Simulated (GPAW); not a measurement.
# Near-edge structure at the O K edge of ZrO2 (Cubic zirconia, Fm-3m), part 2 of 4

Aim: the dependence of the O K near-edge features of ZrO2 (Cubic zirconia, Fm-3m) on volume.

GPAW 26.7.0; X-ray absorption from dipole matrix elements to empty bands, plane-wave PAW PBE.

So far. Step 2 (Ground state of the crystal): The mesh shows a gap of 3.36 eV, so the hole is first treated in a charged cell, without the excited electron.

The database entry behind the starting cell differs from later determinations by our own check (about 0.5 % short), so it need not match the best structure at ambient conditions.

### 4. Spectrum with FCH, O atom 2

The holes are 6.2 Å apart. In GPAW the data set carries the hole's charge, so charge=0 means a charged cell and charge=-1 a neutral one. The excited electron is left out and a uniform background balances the charge. After the field has converged, empty bands are computed with the density fixed and the dipole matrix elements are summed.

The absorber has 4 Zr at 2.20 Å (tetrahedral, site symmetry -43m).

File xas.py:

```python
import numpy as np
from ase import Atoms
from ase.parallel import parprint, paropen
from gpaw import GPAW, PW, FermiDirac, Mixer, MixerDif, setup_paths
from gpaw.test import gen
setup_paths.insert(0, '.')
gen('O', name='fch1s', xcname='PBE', corehole=(1, 0, 1), write_xml=True)
from gpaw.mpi import world
world.barrier()

atoms = Atoms('Zr6O12',
    cell=[[2.535, 5.07, 2.535],
     [5.07, -2.535, -2.535],
     [-2.535, 5.07, -2.535]],
    scaled_positions=[[0, 0, 0],
     [0.5, 0.33333333, 0.16666667],
     [0, 0.66666667, 0.33333333],
     [0, 0.33333333, 0.66666667],
     [0.5, 0.66666667, 0.83333333],
     [0.5, 0, 0.5],
     [0.125, 0, 0.625],
     [0.625, 0.33333333, 0.79166667],
     [0.125, 0.66666667, 0.95833333],
     [0.125, 0.33333333, 0.29166667],
     [0.625, 0.66666667, 0.45833333],
     [0.625, 0, 0.125],
     [0.375, 0, 0.875],
     [0.875, 0.33333333, 0.04166667],
     [0.375, 0.66666667, 0.20833333],
     [0.375, 0.33333333, 0.54166667],
     [0.875, 0.66666667, 0.70833333],
     [0.875, 0, 0.375]],
    pbc=True)
atoms.calc = calc = GPAW(legacy_gpaw=True, mode=PW(500, force_complex_dtype=True), xc='PBE', setups={6: 'fch1s'},
    kpts={'size': (3, 4, 4), 'gamma': True}, occupations=FermiDirac(0.02),
    charge=0, mixer=Mixer(0.1, 5, 50), maxiter=150,
    convergence={'density': 0.0001, 'eigenstates': 1e-6}, txt='scf.txt')
energy = atoms.get_potential_energy() + calc.get_reference_energy()
ef = calc.get_fermi_level()
out = dict(energy=energy, fermi=ef, forces=atoms.get_forces().tolist())
parprint(f'all-electron energy {energy:.4f} eV, Fermi level {ef:.4f} eV')
ev = np.array([[calc.get_eigenvalues(k, s) for k in range(len(calc.get_ibz_k_points()))] for s in range(calc.get_number_of_spins())])
out['homo'], out['lumo'], out['counts'] = ev[ev < ef].max(), ev[ev > ef].min(), sorted(set((ev < ef).sum((0, 2)).tolist()))
out['filled'] = (ev[:, 0] < ef).sum(1).tolist()

from ase.units import Ha
from gpaw.xas import dipole_matrix_elements
nb = int(calc.get_number_of_electrons() / 2) + 149
top, nb = nb, nb + 8 + nb // 12
nscf = calc.fixed_density(kpts={'size': (4, 5, 5), 'gamma': True}, nbands=nb,
    convergence={'bands': top, 'eigenstates': 5e-3}, maxiter=60, txt='nscf.txt')
cell = atoms.cell.array
ops = [cell.T @ U.T @ np.linalg.inv(cell.T) for U in nscf.wfs.kd.symmetry.op_scc]
filled = [72]  # bands filled in the ground state, by spin
E = np.arange(-6, 34, 0.1)
fwhm = np.interp(E, [4, 25], [0.9, 3.5])
Y, X, zero, highest = 0, 0, 1e9, 1e9
for spin in range(nscf.get_number_of_spins()):
    wfs = nscf.wfs
    mine = wfs.bd.get_slice()  # this rank's bands
    A = dipole_matrix_elements(wfs.setups[6])
    eps = np.zeros((wfs.kd.nibzkpts, nb))
    d = np.zeros((3, A.shape[1], wfs.kd.nibzkpts, nb), complex)
    for kpt in wfs.kpt_u:
        if kpt.s == spin and 6 in kpt.P_ani:
            eps[kpt.k, mine] = kpt.eps_n * Ha
            d[:, :, kpt.k, mine] = (kpt.weight * wfs.nspins / 2) ** 0.5 * np.inner(A, kpt.P_ani[6])
    world.sum(eps)
    world.sum(d)
    T = np.einsum('amkn,bmkn->abkn', d, d.conj()).real
    T = sum(np.einsum('ai,ijkn,bj->abkn', R, T, R) for R in ops) / len(ops)
    empty = np.ones_like(eps, bool) & (np.arange(nb) >= filled[spin])
    zero, highest = min(zero, eps[empty].min()), min(highest, eps[:, top - 1].min())
    lines = [(eps, T, empty)] if spin == 0 else lines + [(eps, T, empty)]
for eps, T, empty in lines:
    f = np.einsum('aakn->akn', T).reshape(3, -1)
    x = eps.ravel() - zero
    w = np.interp(x, E, fwhm) / 2.35482
    g = np.exp(-0.5 * ((E[:, None] - x) / w) ** 2) / (w * (2 * np.pi) ** 0.5)
    Y = Y + (f * empty.ravel()) @ g.T
    X = X + (f * ~empty.ravel()) @ g.T
out.update(E=E.round(2).tolist(), xas=Y.tolist(), xes=X.tolist(), zero=zero, valid=highest - zero, nk=len(eps), nb=nb)
for i in range(0, len(E), 10):
    parprint(f'{E[i]:7.2f}', *(f'{v:10.3e}' for v in Y[:, i]))
import json
with paropen('out.json', 'w') as f:
    json.dump(out, f)
```

Started as:

```
OMP_NUM_THREADS=1 mpirun -n 4 gpaw python xas.py
```

Numbers of over 12 decimals in the logs are rounded to 6 here.

What it wrote:

```text
Input parameters:
  convergence: {density: 0.0001,
                eigenstates: 1e-06}
  kpts: {gamma: True,
         size: (3, 4, 4)}
  maxiter: 150
  mixer: {backend: pulay,
          beta: 0.1,
          method: separate,
          nmaxold: 5,
          weight: 50}
  mode: {ecut: 500.0,
         force_complex_dtype: True,
         name: pw}
  occupations: {fixmagmom: False,
                name: fermi-dirac,
                width: 0.02}
  setups: {6: fch1s}
  xc: PBE

Initialize ...

[... PAW data sets ...]

Reference energy: -611296.856093  # eV

Spin-paired calculation

[... convergence settings ...]
Symmetries present (total): 2
  [... symmetry matrices ...]

48 k-points: 3 x 4 x 4 Monkhorst-Pack grid + [0.000000,1/8,1/8]
17 k-points in the irreducible part of the Brillouin zone
       k-points in crystal coordinates                weights
   0:     0.00000000    0.00000000    0.00000000          1/48
   1:     0.00000000    0.25000000   -0.25000000          4/48
   2:     0.00000000    0.25000000    0.00000000          2/48
   3:     0.00000000    0.25000000    0.50000000          2/48
   4:     0.00000000    0.50000000    0.00000000          1/48
   5:     0.00000000    0.50000000    0.25000000          4/48
   6:     0.00000000    0.50000000    0.50000000          2/48
   7:     0.33333333   -0.25000000    0.50000000          2/48
   8:     0.33333333    0.00000000    0.00000000          2/48
   9:     0.33333333    0.00000000    0.25000000          4/48
          ...
  16:     0.33333333    0.50000000    0.50000000          4/48

Wave functions: Plane wave expansion
  Cutoff energy: 500.000 eV
  Number of coefficients (min, max): 4944, 4985
  Pulay-stress correction: 0.000000 eV/Ang^3 (de/decut=0.000000)
  Using FFTW library
  Wavefunction extrapolation:
    Improved wavefunction reuse through dual PAW basis

Occupation numbers: Fermi-Dirac:
  width: 0.0200  # eV

Eigensolver
   Davidson(niter=2)

Densities:
  Coarse grid: 35*35*35 grid
  Fine grid: 70*70*70 grid
  Total Charge: 1.000000

Density mixing:
  Method: separate
  Backend: pulay
  Linear mixing parameter: 0.1
  old densities: 5
  Width of damping distribution: 1.1
  Damping of long wavelength oscillations: 50

[... Hamiltonian set-up ...]
Number of atoms: 18
Number of atomic orbitals: 126
Number of bands in calculation: 91
Number of valence electrons: 144
Bands to converge: occupied

... initialized

Initializing position-dependent things.

Density initialized from atomic densities
Creating initial wave functions:
  91 bands from LCAO basis set

                 O
               O      O
             Zr
           O     OZr   O
         O     O      O
          Zr       Zr
            ZrO     O
               O
                Zr

Atomic positions and initial magnetic moments

Positions:
   0 Zr     0.000000    0.000000    0.000000    ( 0.0000,  0.0000,  0.0000)
   1 Zr     2.535000    2.535000    0.000000    ( 0.0000,  0.0000,  0.0000)
   2 Zr     2.535000   -0.000000   -2.535000    ( 0.0000,  0.0000,  0.0000)
   3 Zr    -0.000000    2.535000   -2.535000    ( 0.0000,  0.0000,  0.0000)
   4 Zr     2.535000    5.070000   -2.535000    ( 0.0000,  0.0000,  0.0000)
   5 Zr     0.000000    5.070000    0.000000    ( 0.0000,  0.0000,  0.0000)
   6 O     -1.267500    3.802500   -1.267500    ( 0.0000,  0.0000,  0.0000)
[...]
15 O      1.267500    3.802500   -1.267500    ( 0.0000,  0.0000,  0.0000)
  16 O      3.802500    6.337500   -1.267500    ( 0.0000,  0.0000,  0.0000)
  17 O      1.267500    6.337500    1.267500    ( 0.0000,  0.0000,  0.0000)

Unit cell:
           periodic     x           y           z      points  spacing
  1. axis:    yes    2.535000    5.070000    2.535000    35     0.1673
  2. axis:    yes    5.070000   -2.535000   -2.535000    35     0.1536
  3. axis:    yes   -2.535000    5.070000   -2.535000    35     0.1469

  Lengths:   6.209456   6.209456   6.209456
  Angles:  120.000000  70.528779  99.594068

Effective grid spacing dv^(1/3) = 0.1658

iter:   1  -218.055072
iter:   2  -204.448661   -0.41  -0.89
iter:   3  -189.657517   +0.27  -0.98
iter:   4  -190.011219   -1.17  -1.35
iter:   5  -190.874589   -0.91  -1.40
iter:   6  -189.942580   -1.00  -1.61
iter:   7  -189.781522   -1.39  -2.06
iter:   8  -189.794404   -2.13  -2.04
iter:   9  -189.776017c  -1.97  -2.30
iter:  10  -189.731309c  -2.62  -2.44
iter:  11  -189.728934c  -3.24  -2.91
iter:  12  -189.728523c  -4.64  -3.17
iter:  13  -189.728859c  -4.34  -3.31
iter:  14  -189.728633c  -4.29  -3.33
iter:  15  -189.728629c  -4.90  -3.47
iter:  16  -189.728644c  -5.88  -3.62
iter:  17  -189.728592c  -4.94  -3.64
iter:  18  -189.728589c  -6.43c -4.12c

Converged after 18 iterations.

Dipole moment: (-0.132424, -0.070319, -0.132424) |e|*Ang

Energy contributions relative to reference atoms: (reference = -611296.856093)

Kinetic:       +102.824492
Potential:     -146.693512
External:        +0.000000
XC:            -147.106879
Entropy (-ST):   -0.000000
Local:           +1.247310
SIC:             +0.000000
--------------------------
Free energy:   -189.728589
Extrapolated:  -189.728589

Showing only first 2 kpts
 Kpt  Band  Eigenvalues  Occupancy
  0    70      7.82628    2.00000
  0    71      7.87071    2.00000
  0    72     11.69848    0.00000
  0    73     11.69941    0.00000

  1    70      7.80901    2.00000
  1    71      7.86958    2.00000
  1    72     11.91186    0.00000
[...]
Fermi level: 9.13755

Gap: 3.341 eV
Transition (v -> c):
  (s=0, k=4, n=71, [0.00, 0.50, 0.00]) -> (s=0, k=0, n=72, [0.00, 0.00, 0.00])
Direct/indirect transitions are different
Direct gap: 3.676 eV
Transition at: (s=0, k=2, n=71, [0.00, 0.25, 0.00])

Forces in eV/Ang:
  0 Zr   -1.65200    1.71635   -1.65200
  1 Zr   -0.01431   -0.01624   -0.04909
  2 Zr   -1.75887   -1.64525    1.83740
  3 Zr    1.83740   -1.64525   -1.75887
  4 Zr   -0.04909   -0.01624   -0.01431
  5 Zr    1.64113    1.61513    1.64113
  6 O    -0.03207   -0.04702   -0.03207
[...]
15 O    -1.07866   -0.02857   -0.02668
 16 O     0.81334    0.26859    0.27009
 17 O     0.01508    0.54115    0.01508
Scalar-relativistic atomic PBE calculation for O (Oxygen, Z=8)
Core hole in 1s state (1s occupation: 1.0)
300 radial gridpoints.
|------------------------------------------------|
|------------------------------------------------|
[... the atom generator's iteration count ...]

Energy contributions:
-------------------------
Kinetic:      +54.482386
XC:            -6.221029
Potential:   -102.872811
-------------------------
Total:        -54.611454

state      eigenvalue         ekin         rmax
-----------------------------------------------
1s^1.0 :   -21.894578    30.998381        0.126
2s^2.0 :    -1.608483     4.112072        0.796
2p^4.0 :    -1.062351     3.814965        0.685
-----------------------------------------------
(units: Bohr and Hartree)

Generating PAW setup
Kinetic energy of the core from tauc = 31.023928
Cutoffs:
rc(s)=1.300
rc(p)=1.130
rc(d)=1.170
rc(vbar)=1.300
rc(comp)=1.260
rc(nct)=1.300

Kinetic energy of the core states: 30.998381
Charge: 1.0
Core electrons: 1.0
Valence electrons: 6.0
Pseudo-core charge: 0.000187
Shape function alpha=6.299
Pseudo-electron charge 5.288669
state    eigenvalue         norm
--------------------------------
2s(2) :    -1.608483     1.066038
*s    :    -0.608483
2p(4) :    -1.062351     0.789101
*p    :    -0.062351
*d    :     0.000000
--------------------------------

Diagonalizing with gridspacing h=0.050

state   all-electron     PAW
-------------------------------
2s:      -1.608483    -1.609927
2p:      -1.062351    -1.068630
*d:                   -0.061610
*f:                   -0.013338
-------------------------------
all-electron energy -611486.5847 eV, Fermi level 9.1375 eV
[...]
31.00  4.459e-05  4.456e-05  4.459e-05
  32.00  4.973e-05  4.966e-05  4.973e-05
  33.00  4.782e-05  4.780e-05  4.782e-05
```

It took 4 min on 4 MPI ranks of Intel Xeon Platinum 8559C (Emerald Rapids), shared host; peak memory 0.7 GiB; 16 min of CPU time.

The O K spectrum, O atom 2, full core hole (charged cell) (energy from the lowest empty level; intensity scaled to a mean of 1 over the first 20 eV):

```
E (eV)  intensity
  -2.0       0.00
  -1.5       0.00
  -1.0       0.00
  -0.5       0.05
   0.0       0.61
   0.5       1.70
   1.0       1.17
   1.5       0.30
   2.0       0.14
   2.5       0.74
   3.0       2.05
   3.5       2.95
   4.0       2.53
   4.5       1.69
   5.0       1.10
   5.5       0.71
   6.0       0.65
   6.5       0.71
   7.0       0.70
   7.5       0.60
   8.0       0.45
   8.5       0.33
   9.0       0.29
   9.5       0.40
  10.0       0.73
  10.5       1.14
  11.0       1.40
  11.5       1.43
  12.0       1.38
  12.5       1.35
  13.0       1.33
  13.5       1.26
  14.0       1.14
  14.5       1.03
  15.0       0.95
  15.5       0.91
  16.0       0.89
  16.5       0.87
  17.0       0.83
  17.5       0.77
  18.0       0.70
  18.5       0.64
  19.0       0.61
  19.5       0.63
  20.0       0.69
  20.5       0.79
  21.0       0.90
  21.5       1.02
  22.0       1.11
  22.5       1.15
  23.0       1.13
  23.5       1.06
  24.0       0.94
  24.5       0.81
  25.0       0.69
  25.5       0.59
  26.0       0.52
  26.5       0.48
  27.0       0.46
  27.5       0.46
  28.0       0.47
  28.5       0.48
  29.0       0.50
  29.5       0.54
  30.0       0.59
  30.5       0.65
  31.0       0.72
  31.5       0.77
  32.0       0.80
```

Main maxima below 24 eV (height): 0.6 eV (1.75), 3.6 eV (2.97), 6.7 eV (0.72), 11.3 eV (1.44) and 22.6 eV (1.15). A K edge sees empty p states; the first features are O p mixed into the empty d states of the Zr neighbours, and the broad ones above probably into the cations' higher empty bands.

The hole costs E(hole) − E(ground) = 527.86 eV, and the lowest empty level of the hole cell on the spectrum's mesh lies at 11.70 eV, which puts the zero at 539.56 eV. One term is added: -8.91 eV, since the hole is spin-paired here and a spin-polarised one costs that much less in the free atom (computed apart). The photon energy is then 530.65 eV. The functional and the charged cell's background leave an error of a few eV in such absolute values.

### 5. Reference energy of the supercell

The cell changes for the next run, so it gets a reference energy of its own.

The cell differs from the one that the last finished run ended in (a 6.209 → 6.083 Å, b 6.209 → 6.083 Å, c 6.209 → 6.083 Å).

File scf.py:

```python
import numpy as np
from ase import Atoms
from ase.parallel import parprint, paropen
from gpaw import GPAW, PW, FermiDirac, Mixer, MixerDif, setup_paths
from gpaw.test import gen
setup_paths.insert(0, '.')
gen('O', name='nch1s', xcname='PBE', corehole=(1, 0, 0), write_xml=True)
from gpaw.mpi import world
world.barrier()

atoms = Atoms('Zr6O12',
    cell=[[2.48325079, 4.96650157, 2.48325079],
     [4.96650157, -2.48325079, -2.48325079],
     [-2.48325079, 4.96650157, -2.48325079]],
    scaled_positions=[[0, 0, 0],
     [0.5, 0.33333333, 0.16666667],
     [0, 0.66666667, 0.33333333],
     [0, 0.33333333, 0.66666667],
     [0.5, 0.66666667, 0.83333333],
     [0.5, 0, 0.5],
     [0.125, 0, 0.625],
     [0.625, 0.33333333, 0.79166667],
     [0.125, 0.66666667, 0.95833333],
     [0.125, 0.33333333, 0.29166667],
     [0.625, 0.66666667, 0.45833333],
     [0.625, 0, 0.125],
     [0.375, 0, 0.875],
     [0.875, 0.33333333, 0.04166667],
     [0.375, 0.66666667, 0.20833333],
     [0.375, 0.33333333, 0.54166667],
     [0.875, 0.66666667, 0.70833333],
     [0.875, 0, 0.375]],
    pbc=True)
atoms.calc = calc = GPAW(legacy_gpaw=True, mode=PW(500, force_complex_dtype=True), xc='PBE', setups={6: 'nch1s'},
    kpts={'size': (3, 4, 4), 'gamma': True}, occupations=FermiDirac(0.02),
    charge=0, mixer=Mixer(0.1, 5, 50), maxiter=150,
    convergence={'density': 0.0001, 'eigenstates': 1e-6}, txt='scf.txt')
energy = atoms.get_potential_energy() + calc.get_reference_energy()
ef = calc.get_fermi_level()
out = dict(energy=energy, fermi=ef, forces=atoms.get_forces().tolist())
parprint(f'all-electron energy {energy:.4f} eV, Fermi level {ef:.4f} eV')
ev = np.array([[calc.get_eigenvalues(k, s) for k in range(len(calc.get_ibz_k_points()))] for s in range(calc.get_number_of_spins())])
out['homo'], out['lumo'], out['counts'] = ev[ev < ef].max(), ev[ev > ef].min(), sorted(set((ev < ef).sum((0, 2)).tolist()))
out['filled'] = (ev[:, 0] < ef).sum(1).tolist()
import json
with paropen('out.json', 'w') as f:
    json.dump(out, f)
```

Started as:

```
OMP_NUM_THREADS=1 mpirun -n 4 gpaw python scf.py
```

What it wrote:

```text
Input parameters:
  convergence: {density: 0.0001,
                eigenstates: 1e-06}
  kpts: {gamma: True,
         size: (3, 4, 4)}
  maxiter: 150
  mixer: {backend: pulay,
          beta: 0.1,
          method: separate,
          nmaxold: 5,
          weight: 50}
  mode: {ecut: 500.0,
         force_complex_dtype: True,
         name: pw}
  occupations: {fixmagmom: False,
                name: fermi-dirac,
[...]
2s(2) :    -0.880545     1.081993
*s    :     0.119455
2p(4) :    -0.331818     0.878848
*p    :     0.668182
*d    :     0.000000
--------------------------------

Diagonalizing with gridspacing h=0.050

state   all-electron     PAW
-------------------------------
2s:      -0.880545    -0.881653
2p:      -0.331818    -0.335594
*d:                    0.049820
*f:                    0.077145
-------------------------------
all-electron energy -612013.4823 eV, Fermi level 9.9274 eV
[key lines of the parts left out:]
Converged after 16 iterations.
Dipole moment: (-0.000001, 0.000003, -0.000001) |e|*Ang
Free energy:   -161.827145
Fermi level: 9.92736
```

It took 65 s on 4 MPI ranks; peak memory 0.38 GiB; 4.3 min of CPU time.

Reference energy: -612013.482 eV with the cores included.

### 6. Spectrum with FCH, O atom 2

Shorter bonds are expected to push antibonding states and scattering resonances up, and longer ones down; the cell is scaled to test that.

Changed against the first core-hole run: volume scale from 1 to 0.94.

xas.py, as its differences from that of step 4:

```diff
@@ -11,5 +11,5 @@
 atoms = Atoms('Zr6O12',
-    cell=[[2.535, 5.07, 2.535],
-     [5.07, -2.535, -2.535],
-     [-2.535, 5.07, -2.535]],
+    cell=[[2.48325079, 4.96650157, 2.48325079],
+     [4.96650157, -2.48325079, -2.48325079],
+     [-2.48325079, 4.96650157, -2.48325079]],
     scaled_positions=[[0, 0, 0],
@@ -47,3 +47,3 @@
 from gpaw.xas import dipole_matrix_elements
-nb = int(calc.get_number_of_electrons() / 2) + 149
+nb = int(calc.get_number_of_electrons() / 2) + 142
 top, nb = nb, nb + 8 + nb // 12
```

Started as:

```
OMP_NUM_THREADS=1 mpirun -n 4 gpaw python xas.py
```

What it wrote:

```text
Input parameters:
  convergence: {density: 0.0001,
                eigenstates: 1e-06}
  kpts: {gamma: True,
         size: (3, 4, 4)}
  maxiter: 150
  mixer: {backend: pulay,
          beta: 0.1,
          method: separate,
          nmaxold: 5,
          weight: 50}
  mode: {ecut: 500.0,
         force_complex_dtype: True,
         name: pw}
  occupations: {fixmagmom: False,
                name: fermi-dirac,
[...]
*p    :    -0.062351
*d    :     0.000000
--------------------------------

Diagonalizing with gridspacing h=0.050

state   all-electron     PAW
-------------------------------
2s:      -1.608483    -1.609927
2p:      -1.062351    -1.068630
*d:                   -0.061610
*f:                   -0.013338
-------------------------------
all-electron energy -611486.4085 eV, Fermi level 9.7944 eV
[...]
32.00  4.163e-05  4.163e-05  4.163e-05
  33.00  4.819e-05  4.811e-05  4.818e-05
[key lines of the parts left out:]
Converged after 19 iterations.
Dipole moment: (-0.126643, -0.066126, -0.126650) |e|*Ang
Free energy:   -189.552379
Fermi level: 9.79437
```

Run time: 4.3 min. Hardware: 4 MPI ranks; peak memory 0.79 GiB; 17 min of CPU time.

```
E (eV)  first run  this run
  -2.0       0.00      0.00
  -1.0       0.00      0.00
   0.0       0.61      0.51
   1.0       1.17      1.42
   2.0       0.14      0.09
   3.0       2.05      1.03
   4.0       2.53      2.97
   5.0       1.10      1.62
   6.0       0.65      0.85
   7.0       0.70      0.74
   8.0       0.45      0.49
   9.0       0.29      0.25
  10.0       0.73      0.30
  11.0       1.40      1.00
  12.0       1.38      1.53
  13.0       1.33      1.47
  14.0       1.14      1.32
  15.0       0.95      1.05
  16.0       0.89      0.90
  17.0       0.83      0.84
  18.0       0.70      0.73
  19.0       0.61      0.61
  20.0       0.69      0.58
  21.0       0.90      0.72
  22.0       1.11      0.95
  23.0       1.13      1.14
  24.0       0.94      1.13
  25.0       0.69      0.93
  26.0       0.52      0.69
  27.0       0.46      0.53
  28.0       0.47      0.48
  29.0       0.50      0.48
  30.0       0.59      0.49
  31.0       0.72      0.55
  32.0       0.80      0.67
```

The scaled spectrum changes by 25 % r.m.s. A shift of +0.2 eV leaves 16 %. The highest intensity below 16 eV goes from 3.6 eV (2.97) to 4.0 eV (2.97).

The photon energy of the zero moves by +0.17 eV.

[end of part 2 of 4]

[Banner, clock and machine lines of the logs are left out without a mark of their own.]

[Logs are printed without paths, hosts, clocks, repeated set-up lines and the standing remarks that a program may print on its own settings, such as how far it seeks lower states.]

[Hosts, paths, dates, database ids (printed as entryN), source tags and the programs' standing remarks are cut or masked in the printed files.]

[Lists of maxima count a maximum above −3 eV only where it reaches 4 % of the highest in the window and stands out from its surroundings by 2 % of it (1.5 % where it reaches 55 %); shoulders and weaker maxima are passed over, and of the rest the first, up to two pre-edge ones and the few strongest are named.]
